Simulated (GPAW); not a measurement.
# AgCl (Chlorargyrite): what the settings do to the optical spectrum

Aim: to see which settings the spectrum of AgCl (Chlorargyrite) depends on, and what each costs. The cell comes from an older database entry, whose edges can differ from later determinations, mostly by under a per cent.

Program: GPAW 26.7.0. Level of theory: DFT, PBE, plane-wave PAW (GPAW data sets), scalar-relativistic, RPA, optical limit. Results are calculated unless marked as measured.

The database entry behind the starting cell differs from later determinations by our own check (an axis about 1.4 % short against later determinations), so it need not match the best structure at ambient conditions.

### Step 1. Set-up

Symmetry: Fm-3m, No. 225, cubic system. Conventional cell: a = 5.470 Å, b = 5.470 Å, c = 5.470 Å, α = 90.00°, β = 90.00°, γ = 90.00°. Nearest to Ag lie 6 Cl at 2.73 Å. Nearest to Cl lie 6 Ag at 2.73 Å. Farther neighbours and most contacts between anions are not listed.

Coordinates:

```xyz
2
Lattice="0.0000 2.7350 2.7350 2.7350 0.0000 2.7350 2.7350 2.7350 0.0000" Properties=species:S:1:pos:R:3 pbc="T T T"
Ag    0.0000    0.0000    0.0000
Cl    2.7350    2.7350    2.7350
```

### Step 2. Bands for the response

At the fixed density, many empty bands are solved on the mesh of the response, since the spectrum sums over them.

This step: DFT, PBE, plane-wave PAW (GPAW data sets), scalar-relativistic, bands at fixed density (GPAW 26.7.0).

Contents of nscf.py:

```python
from ase.dft.bandgap import bandgap
from gpaw import GPAW, FermiDirac

calc = GPAW('gs.gpw').fixed_density(kpts={'size': (11, 11, 11), 'gamma': True}, nbands=50, convergence={'bands': 44},
                                    occupations=FermiDirac(0.001), txt='nscf.txt')
print('gap (eV)', bandgap(calc, output=None)[0])
print('direct gap (eV)', bandgap(calc, direct=True, output=None)[0])
print('top band over the Fermi level (eV)', min(calc.get_eigenvalues(kpt=k)[43] for k in range(len(calc.get_ibz_k_points()))) - calc.get_fermi_level())
calc.write('full.gpw', mode='all')
```

On the command line:

```sh
OMP_NUM_THREADS=1 python nscf.py
```

Numbers of over 12 decimals in the logs are rounded to 6 here.

The log of the run:

```text
Diagonalizing LCAO Hamiltonian
Converting LCAO to pw mode
convergence criteria:
- Maximum integral of absolute [eigenst]ate change: 4e-08 eV^2 / valence electron
maximum number of iterations: 150

SCF iterations
|iter     |      energy | eigst |  dens |
|iter:   1||             | +3.64 |       |
|iter:   2||             | +2.30 |       |
|iter:   3||             | +1.22 |       |
[...]
|iter:  10||             | -6.37 |       |
|iter:  11||             | -7.06 |       |
|iter:  12||             | -7.77c|       |
SCF steps: 12
  __  _  _
 | _ |_)|_||  |
 |__||  | ||/\| - 26.7.0

Versions:
  Python: 3.12.14
  ASE:    3.29.0
  Numpy:  2.5.5
  Scipy:  1.18.1
  Libxc:  7.0.0

Input parameters:
  mode=PW(ecut=500.0),
  convergence={'bands': 44},
  gpts=array([20, 20, 20]),
  kpts=MonkhorstPack(size=(11, 11, 11), gamma=True),
  maxiter=150,
  nbands=50,
  occupations=Occupations(name='fermi-dirac', width=0.001, fixmagmom=False),
  parallel={},
  xc=XC(name='PBE')

--- standard output ---
gap (eV) 0.916154
direct gap (eV) 3.224438
top band over the Fermi level (eV) 41.756950
```

Wall time 42 s (1 thread of Arm Neoverse V2, shared host); peak memory 0.2 GiB.

Numbers from this step:

| Quantity | Value |
| --- | --- |
| gap on the k-mesh | 0.9162 eV |
| direct gap on the mesh | 3.224 eV |

### Step 3. Dielectric function, RPA

Transitions between filled and empty bands, summed over the zone, give the optical response, so mesh, band count and broadening shape it.

The induced potential is part of this response.

This step: DFT, PBE, plane-wave PAW (GPAW data sets), scalar-relativistic, RPA, optical limit (GPAW 26.7.0).

Contents of df.py:

```python
from gpaw.response.df import DielectricFunction

df = DielectricFunction('full.gpw', frequencies={'type': 'nonlinear', 'domega0': 0.03, 'omega2': 8},
                        ecut=50,
                        eta=0.15,
                        nbands=44,
                        txt='df.txt')
for direction in ['x']:
    df.get_dielectric_function(xc='RPA', direction=direction, filename=f'df_{direction}.csv')
```

On the command line:

```sh
OMP_NUM_THREADS=1 python df.py
```

The log of the run:

```text
Using integrator: PointIntegrator
NonLinearFrequencyDescriptor(from 0.000 to 99.342 eV, 540 points)
Nonperiodic BCs:  [False False False]
Using integrator: PointIntegrator
NonLinearFrequencyDescriptor(from 0.000 to 99.342 eV, 540 points)
Nonperiodic BCs:  [False False False]

Calculating chi0 body with:
    Ground state adapter containing:
    Number of spins: 1
    Number of kpoints: 1331
    Number of irreducible kpoints: 56
    Number of completely occupied states: 12
    Number of partially occupied states: 12

    Linear response parametrization:
    q_c: [0.0, 0.0, 0.0]
[...]
Calculating chi0 optical extensions with:
    Ground state adapter containing:
    Number of spins: 1
    Number of kpoints: 1331
    Number of irreducible kpoints: 56
    Number of completely occupied states: 12
    Number of partially occupied states: 12

    Linear response parametrization:
    Number of frequency points: 540
    Planewave cutoff: 50.0
    Number of bands: 44
    Number of planewaves: 27
    Broadening (eta): 0.15
Integrating chi0 head and wings.

Symmetries of q_c:
    Direct symmetries (Uq -> q): 48
    Indirect symmetries (TUq -> q): 0
In total 48 allowed symmetries.

56 groups of equivalent kpoints. 95.792637% reduction.

Integral kind: spectral function wings
```

It took 7.6 s on 1 thread; peak memory 0.24 GiB.

This step gave:

| Quantity | Value |
| --- | --- |
| electronic dielectric constant ε∞, mean over x, y and z (by symmetry where fewer were run) | 4.923 |
| main peak of Im epsilon, first axis | 4.742 eV |

Values under the direct gap are tails of Lorentzian lines. The Im ε, E ∥ x by photon energy; read off at these points:

| photon energy (eV) | Im ε, E ∥ x |
| --- | --- |
| 0.000 | 0 |
| 0.250 | 0.00932 |
| 0.500 | 0.0190 |
| 0.750 | 0.0294 |
| 1.000 | 0.0411 |
| 1.250 | 0.0547 |
| 1.500 | 0.0712 |
| 1.750 | 0.0921 |
| 2.000 | 0.120 |
| 2.250 | 0.162 |
| 2.500 | 0.229 |
| 2.750 | 0.364 |
| 3.000 | 0.771 |
| 3.250 | 2.01 |
| 3.500 | 2.75 |
| 3.750 | 2.71 |
| 4.000 | 4.36 |
| 4.250 | 4.43 |
| 4.500 | 5.79 |
| 4.750 | 7.63 |
| 5.000 | 6.20 |
| 5.250 | 6.22 |
| 5.500 | 4.43 |
| 5.750 | 3.81 |
| 6.000 | 3.37 |
| 6.250 | 4.04 |
| 6.387 | 4.53 |
| 6.500 | 4.08 |
| 6.750 | 2.85 |
| 7.000 | 2.91 |
| 7.250 | 2.70 |
| 7.500 | 3.26 |
| 7.750 | 3.25 |
| 8.000 | 3.51 |
| 8.250 | 3.95 |
| 8.500 | 4.30 |
| 8.641 | 4.42 |
| 8.750 | 4.26 |
| 9.000 | 3.69 |
| 9.250 | 3.41 |
| 9.500 | 3.09 |
| 9.750 | 2.74 |
| 10.000 | 2.90 |
| 10.165 | 3.44 |
| 10.250 | 3.37 |
| 10.500 | 2.96 |
| 10.750 | 2.52 |
| 11.000 | 2.03 |
| 11.250 | 1.80 |
| 11.500 | 1.78 |
| 11.750 | 1.92 |
| 12.000 | 2.07 |
| 12.250 | 2.23 |
| 12.500 | 2.18 |
| 12.750 | 1.90 |
| 13.000 | 1.94 |
| 13.250 | 1.95 |
| 13.500 | 1.55 |
| 13.750 | 1.45 |

### Step 4. Scissors of 0.4 eV

The gap is opened by hand; the transitions move up and the static response falls.

df.py: that of step 3 with these lines changed.

```diff
@@ -6,2 +6,3 @@
                         nbands=44,
+                        eshift=0.4,
                         txt='df.txt')
```

On the command line:

```sh
OMP_NUM_THREADS=1 python df.py
```

The log of the run:

```text
Using integrator: PointIntegrator
NonLinearFrequencyDescriptor(from 0.000 to 99.342 eV, 540 points)
Nonperiodic BCs:  [False False False]
Using integrator: PointIntegrator
NonLinearFrequencyDescriptor(from 0.000 to 99.342 eV, 540 points)
Nonperiodic BCs:  [False False False]

Calculating chi0 body with:
    Ground state adapter containing:
    Number of spins: 1
    Number of kpoints: 1331
    Number of irreducible kpoints: 56
    Number of completely occupied states: 12
    Number of partially occupied states: 12

    Linear response parametrization:
    q_c: [0.0, 0.0, 0.0]
[...]
Calculating chi0 optical extensions with:
    Ground state adapter containing:
    Number of spins: 1
    Number of kpoints: 1331
    Number of irreducible kpoints: 56
    Number of completely occupied states: 12
    Number of partially occupied states: 12

    Linear response parametrization:
    Number of frequency points: 540
    Planewave cutoff: 50.0
    Number of bands: 44
    Number of planewaves: 27
    Broadening (eta): 0.15
Integrating chi0 head and wings.

Symmetries of q_c:
    Direct symmetries (Uq -> q): 48
    Indirect symmetries (TUq -> q): 0
In total 48 allowed symmetries.

56 groups of equivalent kpoints. 95.792637% reduction.

Integral kind: spectral function wings
```

The job ended after 7.6 s (1 thread; peak memory 0.24 GiB).

Read-outs, printed or worked out from the files:

* electronic dielectric constant ε∞, mean over x, y and z (by symmetry where fewer were run): 4.689
* main peak of Im epsilon, first axis: 5.141 eV

The Im ε has structure finer than the step of the table below, so its rows give means over 0.5 eV, whole bins alone (the curve runs from 0 to 14.0 eV). Peaks (eV: height): base run 4.75: 7.65, 6.39: 4.53, 8.64: 4.42; scissors of 0.4 eV 5.12: 7.63, 6.82: 4.51, 9.02: 4.43.

The runs together. The Im ε by photon energy; means over each step:

| photon energy (eV) | base run | scissors of 0.4 eV |
| --- | --- | --- |
| 0.5 | 0.0191 | 0.0149 |
| 1.0 | 0.0414 | 0.0317 |
| 1.5 | 0.0719 | 0.0533 |
| 2.0 | 0.123 | 0.0852 |
| 2.5 | 0.240 | 0.142 |
| 3.0 | 0.952 | 0.291 |
| 3.5 | 2.56 | 1.28 |
| 4.0 | 3.87 | 2.74 |
| 4.5 | 5.99 | 4.26 |
| 5.0 | 6.52 | 6.49 |
| 5.5 | 4.78 | 6.25 |
| 6.0 | 3.57 | 4.31 |
| 6.5 | 3.85 | 3.71 |
| 7.0 | 2.82 | 3.56 |
| 7.5 | 3.12 | 2.83 |
| 8.0 | 3.56 | 3.23 |
| 8.5 | 4.25 | 3.70 |
| 9.0 | 3.78 | 4.28 |
| 9.5 | 3.08 | 3.61 |
| 10.0 | 2.98 | 2.96 |
| 10.5 | 2.95 | 3.10 |
| 11.0 | 2.06 | 2.78 |
| 11.5 | 1.81 | 1.95 |
| 12.0 | 2.08 | 1.85 |
| 12.5 | 2.12 | 2.14 |
| 13.0 | 1.93 | 2.07 |
| 13.5 | 1.63 | 1.93 |

ε∞ goes from 4.92 to 4.69 and the main peak goes from 4.74 to 5.14 eV, at about the same cost with the bands' step included (this step alone took 7.6 s, against 7.6 s).

### Step 5. Scissors of 0.8 eV

A scissors shift moves all empty bands up rigidly, as a cheap stand-in for the quasiparticle correction.

df.py: that of step 4 with these lines changed.

```diff
@@ -6,3 +6,3 @@
                         nbands=44,
-                        eshift=0.4,
+                        eshift=0.8,
                         txt='df.txt')
```

On the command line:

```sh
OMP_NUM_THREADS=1 python df.py
```

The log of the run:

```text
Using integrator: PointIntegrator
NonLinearFrequencyDescriptor(from 0.000 to 99.342 eV, 540 points)
Nonperiodic BCs:  [False False False]
Using integrator: PointIntegrator
NonLinearFrequencyDescriptor(from 0.000 to 99.342 eV, 540 points)
Nonperiodic BCs:  [False False False]

Calculating chi0 body with:
    Ground state adapter containing:
    Number of spins: 1
    Number of kpoints: 1331
    Number of irreducible kpoints: 56
    Number of completely occupied states: 12
    Number of partially occupied states: 12

    Linear response parametrization:
    q_c: [0.0, 0.0, 0.0]
[...]
Calculating chi0 optical extensions with:
    Ground state adapter containing:
    Number of spins: 1
    Number of kpoints: 1331
    Number of irreducible kpoints: 56
    Number of completely occupied states: 12
    Number of partially occupied states: 12

    Linear response parametrization:
    Number of frequency points: 540
    Planewave cutoff: 50.0
    Number of bands: 44
    Number of planewaves: 27
    Broadening (eta): 0.15
Integrating chi0 head and wings.

Symmetries of q_c:
    Direct symmetries (Uq -> q): 48
    Indirect symmetries (TUq -> q): 0
In total 48 allowed symmetries.

56 groups of equivalent kpoints. 95.792637% reduction.

Integral kind: spectral function wings
```

It took 7.6 s on 1 thread; peak memory 0.24 GiB.

Read-outs, printed or worked out from the files:

| Item | Value |
| --- | --- |
| electronic dielectric constant ε∞, mean over x, y and z (by symmetry where fewer were run) | 4.485 |
| main peak of Im epsilon, first axis | 5.542 eV |

The Im ε has structure finer than the step of the table below, so its rows give means over 0.5 eV, whole bins alone (the curve runs from 0 to 14.0 eV). Peaks (eV: height): base run 4.75: 7.65, 6.39: 4.53, 8.64: 4.42; scissors of 0.8 eV 5.56: 7.59, 7.21: 4.53, 9.42: 4.44.

The runs together. Im ε against photon energy; means over each step:

| photon energy (eV) | base run | scissors of 0.8 eV |
| --- | --- | --- |
| 0.5 | 0.0191 | 0.0119 |
| 1.0 | 0.0414 | 0.0250 |
| 1.5 | 0.0719 | 0.0411 |
| 2.0 | 0.123 | 0.0631 |
| 2.5 | 0.240 | 0.0975 |
| 3.0 | 0.952 | 0.163 |
| 3.5 | 2.56 | 0.363 |
| 4.0 | 3.87 | 1.61 |
| 4.5 | 5.99 | 3.03 |
| 5.0 | 6.52 | 4.61 |
| 5.5 | 4.78 | 6.70 |
| 6.0 | 3.57 | 5.96 |
| 6.5 | 3.85 | 3.96 |
| 7.0 | 2.82 | 3.94 |
| 7.5 | 3.12 | 3.25 |
| 8.0 | 3.56 | 2.87 |
| 8.5 | 4.25 | 3.31 |
| 9.0 | 3.78 | 3.85 |
| 9.5 | 3.08 | 4.23 |
| 10.0 | 2.98 | 3.45 |
| 10.5 | 2.95 | 2.88 |
| 11.0 | 2.06 | 3.17 |
| 11.5 | 1.81 | 2.60 |
| 12.0 | 2.08 | 1.87 |
| 12.5 | 2.12 | 1.90 |
| 13.0 | 1.93 | 2.18 |
| 13.5 | 1.63 | 2.01 |

ε∞ goes from 4.92 to 4.48 and the main peak goes from 4.74 to 5.54 eV, at about the same cost with the bands' step included (this step alone took 7.6 s, against 7.6 s).

### Step 6. Scissors of 1.2 eV

df.py: that of step 5 with these lines changed.

```diff
@@ -6,3 +6,3 @@
                         nbands=44,
-                        eshift=0.8,
+                        eshift=1.2,
                         txt='df.txt')
```

On the command line:

```sh
OMP_NUM_THREADS=1 python df.py
```

The log of the run:

```text
Using integrator: PointIntegrator
NonLinearFrequencyDescriptor(from 0.000 to 99.342 eV, 540 points)
Nonperiodic BCs:  [False False False]
Using integrator: PointIntegrator
NonLinearFrequencyDescriptor(from 0.000 to 99.342 eV, 540 points)
Nonperiodic BCs:  [False False False]

Calculating chi0 body with:
    Ground state adapter containing:
    Number of spins: 1
    Number of kpoints: 1331
    Number of irreducible kpoints: 56
    Number of completely occupied states: 12
    Number of partially occupied states: 12

    Linear response parametrization:
    q_c: [0.0, 0.0, 0.0]
[...]
Calculating chi0 optical extensions with:
    Ground state adapter containing:
    Number of spins: 1
    Number of kpoints: 1331
    Number of irreducible kpoints: 56
    Number of completely occupied states: 12
    Number of partially occupied states: 12

    Linear response parametrization:
    Number of frequency points: 540
    Planewave cutoff: 50.0
    Number of bands: 44
    Number of planewaves: 27
    Broadening (eta): 0.15
Integrating chi0 head and wings.

Symmetries of q_c:
    Direct symmetries (Uq -> q): 48
    Indirect symmetries (TUq -> q): 0
In total 48 allowed symmetries.

56 groups of equivalent kpoints. 95.792637% reduction.

Integral kind: spectral function wings
```

It took 7.6 s on 1 thread; peak memory 0.24 GiB.

Read-outs, printed or worked out from the files:

* electronic dielectric constant ε∞, mean over x, y and z (by symmetry where fewer were run): 4.306
* main peak of Im epsilon, first axis: 5.941 eV

The Im ε has structure finer than the step of the table below, so its rows give means over 0.25 eV, whole bins alone (the curve runs from 0 to 14.0 eV). Peaks (eV: height): base run 4.746: 7.65, 6.387: 4.53, 8.641: 4.42; scissors of 1.2 eV 5.918: 7.59, 7.612: 4.53, 9.820: 4.44.

The runs together. Table of Im ε by photon energy; means over each step:

| photon energy (eV) | base run | scissors of 1.2 eV |
| --- | --- | --- |
| 0.25 | 0.00935 | 0.00478 |
| 0.50 | 0.0190 | 0.00965 |
| 0.75 | 0.0295 | 0.0147 |
| 1.00 | 0.0412 | 0.0202 |
| 1.25 | 0.0548 | 0.0260 |
| 1.50 | 0.0713 | 0.0326 |
| 1.75 | 0.0924 | 0.0400 |
| 2.00 | 0.121 | 0.0487 |
| 2.25 | 0.163 | 0.0590 |
| 2.50 | 0.231 | 0.0715 |
| 2.75 | 0.374 | 0.0876 |
| 3.00 | 0.827 | 0.109 |
| 3.25 | 1.89 | 0.138 |
| 3.50 | 2.69 | 0.183 |
| 3.75 | 2.91 | 0.260 |
| 4.00 | 4.14 | 0.431 |
| 4.25 | 4.56 | 1.03 |
| 4.50 | 5.89 | 2.03 |
| 4.75 | 7.23 | 2.83 |
| 5.00 | 6.29 | 3.06 |
| 5.25 | 6.06 | 4.25 |
| 5.50 | 4.58 | 4.83 |
| 5.75 | 3.83 | 6.20 |
| 6.00 | 3.43 | 7.14 |
| 6.25 | 4.09 | 6.27 |
| 6.50 | 4.02 | 5.81 |
| 6.75 | 2.93 | 4.45 |
| 7.00 | 2.88 | 3.63 |
| 7.25 | 2.78 | 3.54 |
| 7.50 | 3.21 | 4.22 |
| 7.75 | 3.29 | 3.78 |
| 8.00 | 3.53 | 2.87 |
| 8.25 | 3.94 | 2.87 |
| 8.50 | 4.30 | 2.85 |
| 8.75 | 4.24 | 3.26 |
| 9.00 | 3.73 | 3.33 |
| 9.25 | 3.40 | 3.60 |
| 9.50 | 3.09 | 4.03 |
| 9.75 | 2.78 | 4.35 |
| 10.00 | 2.94 | 4.15 |
| 10.25 | 3.30 | 3.68 |
| 10.50 | 2.95 | 3.32 |
| 10.75 | 2.51 | 3.07 |
| 11.00 | 2.03 | 2.73 |
| 11.25 | 1.81 | 3.08 |
| 11.50 | 1.79 | 3.24 |
| 11.75 | 1.92 | 2.91 |
| 12.00 | 2.08 | 2.40 |
| 12.25 | 2.21 | 1.99 |
| 12.50 | 2.15 | 1.80 |
| 12.75 | 1.93 | 1.82 |
| 13.00 | 1.93 | 1.96 |
| 13.25 | 1.91 | 2.13 |
| 13.50 | 1.59 | 2.22 |
| 13.75 | 1.47 | 2.14 |

ε∞ goes from 4.92 to 4.31 and the main peak goes from 4.74 to 5.94 eV, at about the same cost with the bands' step included (this step alone took 7.6 s, against 7.6 s).

### Step 7. Scissors of 1.6 eV

df.py: that of step 6 with these lines changed.

```diff
@@ -6,3 +6,3 @@
                         nbands=44,
-                        eshift=1.2,
+                        eshift=1.6,
                         txt='df.txt')
```

On the command line:

```sh
OMP_NUM_THREADS=1 python df.py
```

The log of the run:

```text
Using integrator: PointIntegrator
NonLinearFrequencyDescriptor(from 0.000 to 99.342 eV, 540 points)
Nonperiodic BCs:  [False False False]
Using integrator: PointIntegrator
NonLinearFrequencyDescriptor(from 0.000 to 99.342 eV, 540 points)
Nonperiodic BCs:  [False False False]

Calculating chi0 body with:
    Ground state adapter containing:
    Number of spins: 1
    Number of kpoints: 1331
    Number of irreducible kpoints: 56
    Number of completely occupied states: 12
    Number of partially occupied states: 12

    Linear response parametrization:
    q_c: [0.0, 0.0, 0.0]
[...]
Calculating chi0 optical extensions with:
    Ground state adapter containing:
    Number of spins: 1
    Number of kpoints: 1331
    Number of irreducible kpoints: 56
    Number of completely occupied states: 12
    Number of partially occupied states: 12

    Linear response parametrization:
    Number of frequency points: 540
    Planewave cutoff: 50.0
    Number of bands: 44
    Number of planewaves: 27
    Broadening (eta): 0.15
Integrating chi0 head and wings.

Symmetries of q_c:
    Direct symmetries (Uq -> q): 48
    Indirect symmetries (TUq -> q): 0
In total 48 allowed symmetries.

56 groups of equivalent kpoints. 95.792637% reduction.

Integral kind: spectral function wings
```

Wall time 7.6 s (1 thread); peak memory 0.24 GiB.

Numbers from this step:

```
electronic dielectric constant ε∞, mean over x, y and z (by symmetry where fewer were run) : 4.147
main peak of Im epsilon, first axis                                                        : 6.342 eV
```

(Continued in part 2 of 2.)

[Machine, clock and banner lines and Python warnings are left out of the logs.]

[Logs are printed without paths, hosts, clocks, repeated set-up lines and the standing remarks that a program may print on its own settings, such as how far it seeks lower states.]

[Hosts, paths, dates, database ids (printed as entryN), source tags and the programs' standing remarks are cut or masked in the printed files.]
